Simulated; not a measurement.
## Optical response of a layer of TiSeS (model structure)

Wanted: the polarisability per area and the absorbance of a TiSeS (model structure) sheet. The structure is a model built here, which may or may not match a known phase.

Method: DFT, PBE, plane-wave PAW, default files, scalar-relativistic, independent-particle optical response without local fields.

## (1) Set-up

The cell holds 3 atoms: 1 Se, 1 Ti and 1 S. Its edges and angles: a = 3.470 Å, b = 6.011 Å, c = 30.041 Å, α = 90.0°, β = 90.0°, γ = 30.0°. The S of the upper face replaced by Se in a single layer of TiS2. Vacuum lies along c. The height across the vacuum is the one that the program set for its solve, not the one typed.

## (2) Relaxation

Spectra hang on bond lengths, so the cell is first brought to its minimum.

This step: DFT, PBE, plane-wave PAW, default files, scalar-relativistic, relaxation.

The input, input.yaml:

```yaml
crystal:
  lattice:
    - [3.47031445, 0.0, 0.0]
    - [5.20547166, 3.00538046, 0.0]
    - [0.0, 0.0, 19.01053585]
  atoms:
    - { symbol: Se, position: [0.0, 0.33333333, 0.58206975] }
    - { symbol: Ti, position: [0.0, 0.0, 0.5] }
    - { symbol: S, position: [0.0, 0.33333333, 0.41793025] }
  periodic: [true, true, false]
kpoints:
  mp_grid: { grid: [15, 15, 1] }
scf:
  occupations: { method: fermi_dirac, width: 0.05 }
hamiltonian:
  xc: pbe
  pseudopotentials: { kind: paw }
output:
  forces: true
  stress: true
relax:
  f_tol: 0.02
  max_steps: 50
  cell: {}
```

The run is started by

```
dft run input.yaml --threads 4 --pin off --max-ram 8192MiB --backend cpu --events-out ev --progress --plain --runs-dir out
```

Numbers of over 12 decimals in the logs are rounded to 6 here.

Log:

```text
Warning: crystal.periodic: the lattice vector that does not repeat stood 0.000° off the slab's normal, 19.011 Å along it as the deck builds it. The run solves the slab on a vector along the normal, 30.041 Å long, with every atom where it was (on the deck's vector they left 15.89 Å outside them, and the widest stretch free of ions among them is 1.56 Å). A fractional position that the run reports is one of the run's ce [...]
Warning: the atoms were moved onto the symmetric positions of the space group found under crystal.symmetry.tolerance 1.0e-5 (fractional; no operation is sought that the atoms, as they stand in a round, miss by more than twice it, and no atom is moved by as much as it), and the run uses the moved positions. Before a round's move an operation carried an atom to 2.31e-8 Å from where it should land, the largest such dist [...]
crystal.periodic: the lattice vector that does not repeat stood 0.000° off the slab's normal, 19.011 Å along it as the deck builds it. The run solves the slab on a vector along the normal, 30.041 Å long, with every atom where it was (on the deck's vector they left 15.89 Å outside them, and the widest stretch free of ions among them is 1.56 Å). A fractional position that the run reports is one of the run's cell, which [...]
Engine: dft, x86_64-unknown-linux-gnu
Pseudopotentials: kind: paw
Pseudopotential: Se, paw, valence charge 16, recommended cutoff 420 eV (normal), Se.paw
Pseudopotential: Ti, paw, valence charge 12, recommended cutoff 420 eV (normal), Ti.paw
Pseudopotential: S, paw, valence charge 6, recommended cutoff 420 eV (normal), S.paw
Functional definition: PBE
  parameter kappa = 0.804
  parameter beta = 0.066725
  exchange = pbe_x(kappa = kappa, mu = beta*pi^2/3)
  correlation = pbe_c(beta = beta)
Crystal: 3 atoms, lattice volume = 313.314 Å³
Basis set: ecut = 420 eV, 6095 PW (Γ), exchange–correlation on 48×90×432 points (8 copies of the dense FFT grid, shifted against one another)
Bands: 21, of which v1, the nominal top of the filled ones, is band 17 counted from 1 (16 counted from 0)
Symmetry: 6 space group operations
Space group: P3m1 (ITA 156), of the structure as read, at distance tolerance 6.8e-5 Å
k-points: 27 of 225 (time reversal used)
Non-local potential: Se, projectors of the file, l = 0: 2, l = 1: 2, l = 2: 3, l = 3: 1
Non-local potential: Ti, projectors of the file, l = 0: 3, l = 1: 2, l = 2: 3, l = 3: 1
Non-local potential: S, projectors of the file, l = 0: 2, l = 1: 2, l = 2: 2
PAW form: soft (Blöchl's): semilocal exchange-correlation on the pseudo side does not see the compensation charge
PAW one-centre angular grid: Se, 590 points (default); XC on 64 Gauss nodes
PAW one-centre angular grid: Ti, 590 points (default); XC on 64 Gauss nodes
PAW one-centre angular grid: S, 110 points (default); XC on 64 Gauss nodes
Initial density: superposition of atomic densities (neutral atoms: chi_scale 0, normalization atom), corrected by the library's trained network
Initial wavefunctions: pseudopotential atomic-orbital guess
Functional: x = pbe(κ = 0.804, μ = 0.219515), c = pbe(β = 0.066725)
SCF iter   1: F=—  HF=-8873.933878 eV  |F-HF|=—  |Δ(HF+E_count)|=         —  Δρ=3.11e-3  dr2=1.14e-1  ethr=1.77e-3  ⟨swp⟩=12.5  Hψ=3910  notcnv=0
preconditioner: auto → Resta (q_TF=auto, 1.884 Å⁻¹)  ε∞=2.6  [insulator: Δε(μ)=0.742 eV  Ē_g=6.671 eV  σ=0.050 eV  W_gap=1.00  n_scr=18 (ndim 8)  ℏωp=8.4 eV  f_vac=0.771  D(μ)=0.01/eV (n_scr^D=0)  ε∞_Penn≈2.6  vacuum switching on, ρ_ref=3.2e-3 e/Å³]
SCF iter   2: F=—  HF=-8873.950331 eV  |F-HF|=—  |Δ(HF+E_count)|=   1.65e-2  Δρ=4.15e-3  dr2=3.11e-1  ethr=3.35e-4  ⟨swp⟩=3.5  Hψ=1190  notcnv=0  recentre
SCF iter   3: F=—  HF=-8873.927424 eV  |F-HF|=—  |Δ(HF+E_count)|=   2.29e-2  Δρ=1.85e-3  dr2=2.47e-2  ethr=3.35e-4  ⟨swp⟩=2.6  Hψ=863  notcnv=0
SCF iter   4: F=—  HF=-8873.927363 eV  |F-HF|=—  |Δ(HF+E_count)|=   6.06e-5  Δρ=5.69e-4  dr2=1.26e-3  ethr=7.25e-5  ⟨swp⟩=2.7  Hψ=883  notcnv=0
SCF iter   5: F=—  HF=-8873.927773 eV  |F-HF|=—  |Δ(HF+E_count)|=   4.10e-4  Δρ=2.10e-4  dr2=2.54e-4  ethr=3.69e-6  ⟨swp⟩=3.2  Hψ=1075  notcnv=0
SCF iter   6: F=—  HF=-8873.927820 eV  |F-HF|=—  |Δ(HF+E_count)|=   4.64e-5  Δρ=2.37e-4  dr2=4.05e-4  ethr=7.46e-7  ⟨swp⟩=3.1  Hψ=951  notcnv=0
SCF iter   7: F=—  HF=-8873.927785 eV  |F-HF|=—  |Δ(HF+E_count)|=   3.44e-5  Δρ=4.20e-5  dr2=1.05e-5  ethr=7.46e-7  ⟨swp⟩=2.3  Hψ=724  notcnv=0
SCF iter   8: F=—  HF=-8873.927899 eV  |F-HF|=—  |Δ(HF+E_count)|=   1.14e-4  Δρ=2.22e-5  dr2=2.21e-6  ethr=3.07e-8  ⟨swp⟩=3.7  Hψ=1257  notcnv=0
SCF iter   9: F=-8873.927899 eV  HF=-8873.927899 eV  |F-HF|=5.70e-8  |Δ(HF+E_count)|=   1.06e-7  Δρ=2.99e-6  dr2=4.58e-8  ethr=2.94e-10  ⟨swp⟩=5.9  Hψ=2883  notcnv=0
SCF 1 converged in 9 iterations: F = -8873.927899 eV  dr2 = 4.58e-8
  greatest PAW one-centre occupation: 1.000 electrons in one spin orbital (limit 2), on the Se atom at site 0 (counted from 0), in its partial waves of l = 2
relax step   1: F+E_penalty+E_count = -8873.92789921 eV  Δ(F+E_penalty+E_count) = +0.000e0 eV  max|allowed force component| = 1.798e0 eV/Å  Δτ_max = 0.0000 Å  P = -1.473 N/m  Ω = 313.314 Å³  fix = [c, alpha, beta]  reactions: c -0.000 N/m  (9 SCF iters, dr2 threshold 1.00e-7 eV, accepted)
Crystal: 3 atoms, lattice volume = 305.345 Å³
Basis set: ecut = 420 eV, 5945 PW (Γ), exchange–correlation on 48×90×432 points (8 copies of the dense FFT grid, shifted against one another)
Initial density: handed on by an earlier stage of this run
Initial wavefunctions: those handed on with the density
iter 1 solved again at ethr=5.69e-4 eV; its pass at ethr=3.10e-3 eV (dr2=1.93e-1 eV) is discarded
SCF iter   1: F=—  HF=-8874.091729 eV  |F-HF|=—  |Δ(HF+E_count)|=         —  Δρ=5.16e-3  dr2=1.93e-1  ethr=5.69e-4  ⟨swp⟩=2.1  Hψ=4938  notcnv=0  defer=1
preconditioner: auto → Resta (q_TF=auto, 1.892 Å⁻¹)  ε∞=2.6  [insulator: Δε(μ)=0.609 eV  Ē_g=6.760 eV  σ=0.050 eV  W_gap=0.99  n_scr=18 (ndim 8)  ℏωp=8.5 eV  f_vac=0.768  D(μ)=0.01/eV (n_scr^D=0)  ε∞_Penn≈2.6  vacuum switching on, ρ_ref=3.3e-3 e/Å³]
SCF iter   2: F=—  HF=-8874.107987 eV  |F-HF|=—  |Δ(HF+E_count)|=   1.63e-2  Δρ=4.98e-3  dr2=3.54e-1  ethr=5.69e-4  ⟨swp⟩=4.4  Hψ=1080  notcnv=0  defer=2
SCF iter   3: F=—  HF=-8874.075893 eV  |F-HF|=—  |Δ(HF+E_count)|=   3.21e-2  Δρ=2.35e-3  dr2=6.96e-3  ethr=5.69e-4  ⟨swp⟩=2.9  Hψ=1069  notcnv=0  defer=3
SCF iter   4: F=—  HF=-8874.078843 eV  |F-HF|=—  |Δ(HF+E_count)|=   2.95e-3  Δρ=1.83e-3  dr2=2.38e-2  ethr=2.05e-5  ⟨swp⟩=3.2  Hψ=1244  notcnv=0  defer=1
SCF iter   5: F=—  HF=-8874.076732 eV  |F-HF|=—  |Δ(HF+E_count)|=   2.11e-3  Δρ=3.45e-4  dr2=1.85e-4  ethr=2.05e-5  ⟨swp⟩=2.6  Hψ=848  notcnv=0  defer=2
SCF iter   6: F=—  HF=-8874.076892 eV  |F-HF|=—  |Δ(HF+E_count)|=   1.61e-4  Δρ=1.51e-4  dr2=1.02e-4  ethr=5.45e-7  ⟨swp⟩=3.0  Hψ=1161  notcnv=0
SCF iter   7: F=—  HF=-8874.076886 eV  |F-HF|=—  |Δ(HF+E_count)|=   6.06e-6  Δρ=3.77e-5  dr2=6.08e-6  ethr=2.99e-7  ⟨swp⟩=3.4  Hψ=1055  notcnv=0
SCF iter   8: F=-8874.076886 eV  HF=-8874.076886 eV  |F-HF|=3.58e-8  |Δ(HF+E_count)|=   4.69e-7  Δρ=7.38e-6  dr2=1.98e-7  ethr=8.82e-10  ⟨swp⟩=5.7  Hψ=3042  notcnv=0
SCF 2 converged in 8 iterations: F = -8874.076886 eV  dr2 = 1.98e-7
relax step   2: F+E_penalty+E_count = -8874.07688594 eV  Δ(F+E_penalty+E_count) = -1.490e-1 eV  max|allowed force component| = 2.179e-1 eV/Å  Δτ_max = 0.0925 Å  P = -0.453 N/m  Ω = 305.345 Å³  energy of the carried Pulay correction = +1.022e-4 eV  fix = [c, alpha, beta]  reactions: c -0.000 N/m  (8 SCF iters, dr2 threshold 3.00e-7 eV, accepted)
Crystal: 3 atoms, lattice volume = 305.519 Å³
iter 1 solved again at ethr=5.50e-5 eV; its pass at ethr=3.10e-3 eV (dr2=1.87e-2 eV) is discarded
SCF iter   1: F=—  HF=-8874.078380 eV  |F-HF|=—  |Δ(HF+E_count)|=         —  Δρ=1.54e-3  dr2=1.95e-2  ethr=5.50e-5  ⟨swp⟩=2.5  Hψ=4005  notcnv=0
preconditioner: auto → Resta (q_TF=auto, 1.892 Å⁻¹)  ε∞=2.5  [insulator: Δε(μ)=0.618 eV  Ē_g=6.842 eV  σ=0.050 eV  W_gap=1.00  n_scr=18 (ndim 8)  ℏωp=8.5 eV  f_vac=0.771  D(μ)=0.01/eV (n_scr^D=0)  ε∞_Penn≈2.5  vacuum switching on, ρ_ref=3.4e-3 e/Å³]
SCF iter   2: F=—  HF=-8874.081500 eV  |F-HF|=—  |Δ(HF+E_count)|=   3.12e-3  Δρ=2.61e-3  dr2=4.65e-2  ethr=5.50e-5  ⟨swp⟩=3.3  Hψ=1072  notcnv=0  defer=1  recentre
SCF iter   3: F=—  HF=-8874.076339 eV  |F-HF|=—  |Δ(HF+E_count)|=   5.16e-3  Δρ=4.80e-4  dr2=1.04e-3  ethr=5.50e-5  ⟨swp⟩=3.0  Hψ=947  notcnv=0
SCF iter   4: F=—  HF=-8874.076291 eV  |F-HF|=—  |Δ(HF+E_count)|=   4.85e-5  Δρ=3.18e-4  dr2=1.80e-3  ethr=3.06e-6  ⟨swp⟩=3.1  Hψ=994  notcnv=0  defer=1
SCF iter   5: F=—  HF=-8874.076155 eV  |F-HF|=—  |Δ(HF+E_count)|=   1.35e-4  Δρ=6.10e-5  dr2=1.55e-5  ethr=3.06e-6  ⟨swp⟩=2.9  Hψ=808  notcnv=0
SCF iter   6: F=—  HF=-8874.076201 eV  |F-HF|=—  |Δ(HF+E_count)|=   4.58e-5  Δρ=2.33e-5  dr2=5.37e-6  ethr=4.56e-8  ⟨swp⟩=3.9  Hψ=1139  notcnv=0
SCF iter   7: F=—  HF=-8874.076201 eV  |F-HF|=—  |Δ(HF+E_count)|=   6.17e-7  Δρ=6.85e-6  dr2=3.05e-7  ethr=1.58e-8  ⟨swp⟩=2.7  Hψ=859  notcnv=0
SCF iter   8: F=-8874.076201 eV  HF=-8874.076201 eV  |F-HF|=3.58e-8  |Δ(HF+E_count)|=   7.11e-8  Δρ=1.69e-6  dr2=1.40e-8  ethr=8.82e-10  ⟨swp⟩=6.2  Hψ=2309  notcnv=0
SCF 3 converged in 8 iterations: F = -8874.076201 eV  dr2 = 1.40e-8
relax step   3: F+E_penalty+E_count = -8874.07620073 eV  Δ(F+E_penalty+E_count) = +6.852e-4 eV  max|allowed force component| = 2.372e-1 eV/Å  Δτ_max = 0.0327 Å  P = +0.089 N/m  Ω = 305.519 Å³  energy of the carried Pulay correction = +9.990e-5 eV  fix = [c, alpha, beta]  (8 SCF iters, dr2 threshold 3.00e-7 eV, rejected (line search))
[...]
relax step   4: F+E_penalty+E_count = -8874.07977721 eV  Δ(F+E_penalty+E_count) = -2.891e-3 eV  max|allowed force component| = 1.782e-2 eV/Å  Δτ_max = 0.0141 Å  P = -0.032 N/m  Ω = 304.417 Å³  energy of the carried Pulay correction = +1.142e-4 eV  fix = [c, alpha, beta]  reactions: c -0.000 N/m  (11 SCF iters, accepted)
Basis set: ecut = 420 eV, 5921 PW (Γ), exchange–correlation on 48×80×432 points (8 copies of the dense FFT grid, shifted against one another)
Initial wavefunctions: pseudopotential atomic-orbital guess (no wavefunctions were taken with the density)
iter 1 solved again at ethr=5.80e-7 eV; its pass at ethr=3.10e-3 eV (dr2=1.97e-4 eV) is discarded
SCF iter   1: F=—  HF=-8874.079732 eV  |F-HF|=—  |Δ(HF+E_count)|=         —  Δρ=9.58e-6  dr2=5.78e-8  ethr=5.80e-7  ⟨swp⟩=5.1  Hψ=6009  notcnv=0
eigensolver tolerance schedule: the retry pair's looser diagonalisation over-reported the residual by 3408.88 of it (diagonalisation noise at 1.76 of the residual, at the tolerance the schedule requests for it); recorded, not acted on — ethr = c·dr2/N_el stays at c = 1.0e-1
preconditioner: auto → Resta (q_TF=auto, 1.893 Å⁻¹)  ε∞=2.5  [insulator: Δε(μ)=0.570 eV  Ē_g=6.845 eV  σ=0.050 eV  W_gap=0.99  n_scr=18 (ndim 8)  ℏωp=8.5 eV  f_vac=0.769  D(μ)=0.01/eV (n_scr^D=0)  ε∞_Penn≈2.5  vacuum switching on, ρ_ref=3.4e-3 e/Å³]
SCF iter   2: F=—  HF=-8874.079655 eV  |F-HF|=—  |Δ(HF+E_count)|=   7.67e-5  Δρ=5.78e-6  dr2=1.38e-7  ethr=1.70e-10  ⟨swp⟩=4.9  Hψ=1803  notcnv=0
SCF iter   3: F=—  HF=-8874.079655 eV  |F-HF|=—  |Δ(HF+E_count)|=   2.76e-8  Δρ=5.71e-6  dr2=3.21e-7  ethr=1.70e-10  ⟨swp⟩=3.3  Hψ=1184  notcnv=0  recentre
SCF iter   4: F=—  HF=-8874.079655 eV  |F-HF|=—  |Δ(HF+E_count)|=   2.15e-8  Δρ=1.58e-6  dr2=1.65e-9  ethr=1.70e-10  ⟨swp⟩=2.4  Hψ=752  notcnv=0
SCF iter   5: F=—  HF=-8874.079655 eV  |F-HF|=—  |Δ(HF+E_count)|=   1.63e-9  Δρ=5.67e-7  dr2=1.56e-9  ethr=4.85e-12  ⟨swp⟩=4.0  Hψ=1356  notcnv=0
SCF iter   6: F=—  HF=-8874.079655 eV  |F-HF|=—  |Δ(HF+E_count)|=  7.64e-11  Δρ=2.48e-7  dr2=1.50e-10  ethr=4.59e-12  ⟨swp⟩=2.3  Hψ=707  notcnv=0
SCF iter   7: F=-8874.079655 eV  HF=-8874.079655 eV  |F-HF|=5.09e-11  |Δ(HF+E_count)|=  2.55e-11  Δρ=7.36e-8  dr2=1.33e-11  ethr=1.00e-12  ⟨swp⟩=8.2  Hψ=3634  notcnv=0
SCF 5 converged in 7 iterations: F = -8874.079655 eV  dr2 = 1.33e-11
relax step   5: F+E_penalty+E_count = -8874.07965497 eV  Δ(F+E_penalty+E_count) = +1.222e-4 eV  max|allowed force component| = 1.782e-2 eV/Å  Δτ_max = 0.0000 Å  P = -0.031 N/m  Ω = 304.417 Å³  fix = [c, alpha, beta]  reactions: c -0.000 N/m  stress off target by 3.11e-2 N/m on what of the cell is left free  SCF on the basis re-selected at this cell (its energy is not comparable with the rows above)  (7 SCF iters)
basis re-selected at this cell: Δ(F+E_penalty+E_count) = +1.222e-4 eV, ΔP = +0.001 N/m vs the last step (what re-selecting the basis moved, of the pressure what is left beyond the Pulay correction that the steps carried, after the strain that the cell walked since its last selection, with what the two solves' SCF thresholds leave and, on support functions, any second-order correction that the steps lacked; it is no measure of the basis error at this ecutwfc). The dense FFT grid was sized anew with the basis: this SCF ran on 24×40×216 points, the steps before it on 24×45×216, so part of this shift can come from that change (see relax.cell in the input reference). [rest of the remark cut]
SCF converged after 7 iterations
Free energy (F): -8874.079655 eV
Harris-Foulkes:  -8874.079655 eV  (|F-HF|=5.09e-11)
Internal energy: -8874.079377 eV  (E = F + TS)
E sigma→0 (E₀):  -8874.079516 eV
Entropy (-TS):   -0.000278 eV (-0.093 meV/atom)
Fermi energy:    -6.002865 eV
--- Per-component energies (eV) ---
  E_band       = -1061.232556
  E_kinetic    = 497.153444
  E_local      = -65754.391145  (includes V_loc(G=0)·N_el)
  E_nonlocal   = -560.302444
  E_hartree    = 32509.983206
  E_xc         = -299.233835
  E_vxc        = -308.077354  (∫ρ·V_xc dr)
  E_paw        = -3558.398134  (= ΣΔE_a)
  E_vpaw       = 44.419140  (= ΣTr[D̂ρ^β])
  E_aug_tail   = -0.000479  (compensation charges beyond the density's cutoff)
  E_ewald      = 28291.110011
  E_smearing   = -0.000278  (= −TS)
  E_closure    = -0.000000  (closes the sum)
  Σ components = -8874.079655   (vs F -8874.079655, Δ=0.00e0)
--- Forces (eV/Å), atoms counted from 1 ---
  atom   1  Se     0.00000000     0.00000000    -0.01455029
  atom   2  Ti     0.00000000     0.00000000     0.01781526
  atom   3  S      0.00000000     0.00000000    -0.00326476
  max |Σ_I F_I| component: 2.12e-7 eV/Å
--- 2D stress c σ (N/m, compression-positive) ---
       -0.031060      -0.000000      -0.000000
       -0.000000      -0.031060      -0.000000
       -0.000000      -0.000000      -0.000000
  P = ½ c Tr σ = -0.0311 N/m
--- Relaxed structure (4 steps of the walk, 3 accepted, 1 SCFs on fresh bases) ---
  F+E_penalty+E_count = -8874.07965497 eV   max|allowed force component| = 1.782e-2 eV/Å   (the final SCF, on the basis selected at the relaxed cell)
  cell:  # Å, volume = 304.4167 Å³
    - [3.420688, 8.53640932661605e-9, 0]
    - [5.131032, 2.962403, 0]
    - [0, 0, 30.040760]
  atoms:
    - { symbol: Se, position: [0, 0.333333, 0.369906] }
    - { symbol: Ti, position: [-2.5510167707060816e-18, 7.401486844322395e-17, 0.313181] }
    - { symbol: S, position: [0, 0.333333, 0.266151] }
```

Run time: 21 s. Hardware: 4 threads of Intel Xeon Platinum 8375C at 2.90GHz (Ice Lake), shared host; peak memory 0.78 GiB; 81 s of CPU time.

With the open boundary the program solves in a cell lengthened to 30.0 Å along the normal; volumes below are of that cell.

The steps of the relaxation:

| step | energy less that of the first step (eV) | largest force component (eV/Å) | volume (Å³) |
| --- | --- | --- | --- |
| 1 | 0.0000 | 1.7975 | 313.31 |
| 2 | -0.1490 | 0.2180 | 305.35 |
| 3 | -0.1483 | 0.2372 | 305.52 |
| 4 | -0.1519 | 0.0178 | 304.42 |
| 5* | -0.1518 | 0.0178 | 304.42 |

Relaxation steps marked * repeat the geometry before them on a plane-wave basis chosen anew for their cell, so energy and pressure can jump there. Relaxation step 3 was tried and not accepted.

Forces are held to the 6 operations that the run works with; a distortion that breaks them can't arise in this run.

| cell as run | before | after | change |
| --- | --- | --- | --- |
| a (Å) | 3.470 | 3.421 | -1.4 % |
| b (Å) | 6.011 | 5.925 | -1.4 % |

The atoms that moved most (Å, along periodic axes as changes of fractional coordinates times the final cell, across vacuum about the mean position):

| atom | dx | dy | dz | length |
| --- | --- | --- | --- | --- |
| Ti2 | 0.000 | 0.000 | -0.097 | 0.097 |
| S3 | 0.000 | 0.000 | 0.050 | 0.050 |
| Se1 | 0.000 | 0.000 | 0.047 | 0.047 |

The relaxed structure:

```cif
data_structure
_symmetry_space_group_name_H-M 'P 1'
_symmetry_Int_Tables_number 1
_cell_length_a 3.4207
_cell_length_b 5.9248
_cell_length_c 30.0408
_cell_angle_alpha 90.000
_cell_angle_beta 90.000
_cell_angle_gamma 30.000
_cell_volume 304.42
loop_
_atom_site_label
_atom_site_type_symbol
_atom_site_fract_x
_atom_site_fract_y
_atom_site_fract_z
_atom_site_occupancy
Se1 Se 0.00000 0.33333 0.36991 1
Ti2 Ti 0.00000 0.00000 0.31318 1
S3 S 0.00000 0.33333 0.26615 1
```

The relaxation ends with a largest force component of 0.018 eV/Å.

(Continued in part 2 of 2.)

[Logs are printed without paths, hosts, clocks, repeated set-up lines and the standing remarks that a program may print on its own settings, such as how far it seeks lower states.]

[Hosts, paths, dates, database ids (printed as entryN), source tags and the programs' standing remarks are cut or masked in the printed files.]
